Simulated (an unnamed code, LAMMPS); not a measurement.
## Ionic liquid triethylsulfonium methanesulfonate with Li salt at 450 K (189 atoms): a reference run and its variants

Density of this cell: 1.20 g/cm³. The cell holds 189 atoms: 43 C, 13 S, 111 H, 21 O and 1 Li. Cell: a = 12.427 Å, b = 12.427 Å, c = 12.427 Å, α = 90.0°, β = 90.0°, γ = 90.0°. 6 triethylsulfonium, 7 methanesulfonate, 1 Li+ placed at random, at 1.2 g/cm³; overlaps pushed apart, then 10 ps at 700 K with Joung-Cheatham ions (J. Phys. Chem. B 112, 9020 (2008)); MMFF94 bonds, angles, torsions, charges and radii (Halgren, J. Comput. Chem. 17, 490 (1996)) in harmonic and 12-6 forms; charges of ions scaled by 0.8. Snapshot after 30 ps at 450 K and fixed volume.

Geometry: as in the input.

Reference run: Kohn-Sham DFT, PBE+D3(BJ), PAW (set soft_2), plane waves (unnamed code), cutoff 420 eV, Γ point, fixed occupations.

* r.m.s. force component: 1.219 eV/Å
* pressure: 2.294 GPa
* gap (highest filled to lowest empty level): 1.383 eV
* SCF cycles: 11
* time: 12 s on 8 threads of Intel Xeon Platinum 8488C (Sapphire Rapids), shared host

Variants, in no order:
A. functional revPBE+D3(BJ)
B. dispersion D4
C. cutoff 200 eV
D. functional PBEsol+D3(BJ)
E. norm-conserving potentials (1240 eV)

Q: Order the variants from the smallest to the largest r.m.s. change of the forces.

B, E, A, D, C.

```
                                variant  Δ force, r.m.s. (meV/Å)  share of r.m.s. force (%)
                       B. dispersion D4                     2.80                      0.230
E. norm-conserving potentials (1240 eV)                     7.70                      0.632
            A. functional revPBE+D3(BJ)                     62.7                       5.14
            D. functional PBEsol+D3(BJ)                      132                       10.8
                       C. cutoff 200 eV                      406                       33.3
```

[Logs are printed without paths, hosts, clocks, repeated set-up lines and the standing remarks that a program may print on its own settings, such as how far it seeks lower states.]

[Hosts, paths, dates, database ids (printed as entryN), source tags and the programs' standing remarks are cut or masked in the printed files.]

[The MMFF94 radii named for the starting cell were scaled by 0.96; in molecules described by MMFF94, hydrogen bound to N, O or S took a small fixed 12-6 site in their place.]
